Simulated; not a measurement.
System: SrSnO3 (Pm-3m).

The database entry behind the starting cell is an old determination (1946), so it need not match the best structure at ambient conditions.

```yaml
crystal:
  lattice:
    - [4.02540, 0.00000, 0.00000]
    - [0.00000, 4.02540, 0.00000]
    - [0.00000, 0.00000, 4.02540]
  atoms:
    - { symbol: Sr, position: [0.50000, 0.50000, 0.50000] }
    - { symbol: Sn, position: [0.00000, 0.00000, 0.00000] }
    - { symbol: O, position: [0.50000, 0.00000, 0.00000] }
    - { symbol: O, position: [0.00000, 0.50000, 0.00000] }
    - { symbol: O, position: [0.00000, 0.00000, 0.50000] }
```

The cell and positions come from the Crystallography Open Database and are kept as given unless a step says otherwise. PAW set soft_2, made with PBE.

Gaps computed with an electronic-structure code without a self-energy: LDA 1.62 eV and PBE0 4.26 eV.

What gap should G0W0 on LDA give (4×4×4 mesh, 516 empty bands, screening to 230 eV, default PAW files)?

About 3.49 eV: on its mesh the run moves the gap from 1.62 eV by +1.86 eV. Among the scalar-relativistic levels given, PBE0 is nearest (+0.77 eV). Bands and cutoff are finite, so the gap is not at the basis limit. The miss can reach some tenths of an eV and take either sign; the mesh is an error of its own. The 4×4×4 mesh is coarse for this cell (its supercell is 16 Å along the shortest edge). The RPA ε∞ on it, from the LDA start, is 4.24; such meshes misread the long-range screening, most where the gap is narrow. This is the ideal cubic cell; many perovskites, halides above all, are cubic only on average, and local tilts or off-centring can widen the gap. The many-body steps are scalar-relativistic: spin-orbit coupling is not in them.

Wall times in the study that this comes from, which may hold more runs than are used here (SrSnO3, 5 atoms), all on 1 × NVIDIA H100 80GB HBM3 (shared by up to 6 runs) with 3 threads of AMD EPYC 7R13 (Zen 3), shared host:

| run | level | k-mesh | cutoff | empty bands | screening cutoff | frequencies | runs | wall time |
| --- | --- | --- | --- | --- | --- | --- | --- | --- |
| SCF and bands | LDA | 6×6×6 | 420 eV | – | – | – | 1 | 6.3 s |
| G0W0 | LDA | 4×4×4 | 420 eV to 930 eV | 84 to 765 | 69 eV to 299 eV | contour deformation; plasmon pole | 6 | 7.5 to 23 s each |
| SCF and bands | HSE06 | 4×4×4 | 420 eV | – | – | – | 1 | 10 s |
| SCF and bands | r2SCAN | 6×6×6 | 500 eV | – | – | – | 1 | 7 s |
| SCF and bands | LDA, spin-orbit | 6×6×6 | 420 eV | – | – | – | 1 | 5 s |
| G0W0 | HSE06 | 4×4×4 | 420 eV | 516 | 230 eV | contour deformation | 1 | 42 s |
| SCF and optical response | LDA | 6×6×6 | 420 eV | – | – | – | 1 | 15 s |
| dielectric response | LDA | 6×6×6 | 420 eV | – | – | – | 1 | 10 s |
| G0W0 | Hartree-Fock | 4×4×4 | 420 eV | 148 | 100 eV | contour deformation | 1 | 22 s |
| SCF and bands | PBE0 | 4×4×4 | 420 eV | – | – | – | 1 | 11 s |
| G0W0 | PBE0 | 4×4×4 | 420 eV | 516 | 230 eV | contour deformation | 1 | 36 s |

[Paths, hosts, dates, memory and timing lines, banners, echoed tables and standing remarks are left out of the program output.]

[Logs are printed without paths, hosts, clocks, repeated set-up lines and the standing remarks that a program may print on its own settings, such as how far it seeks lower states.]

[Runs of the session that timed out or met a known fault of the program may be left out.]

[Cells called generated may have been cut or substituted from an entry of the Crystallography Open Database or the Materials Project.]

[Hosts, paths, dates, database ids (printed as entryN), source tags and the programs' standing remarks are cut or masked in the printed files.]
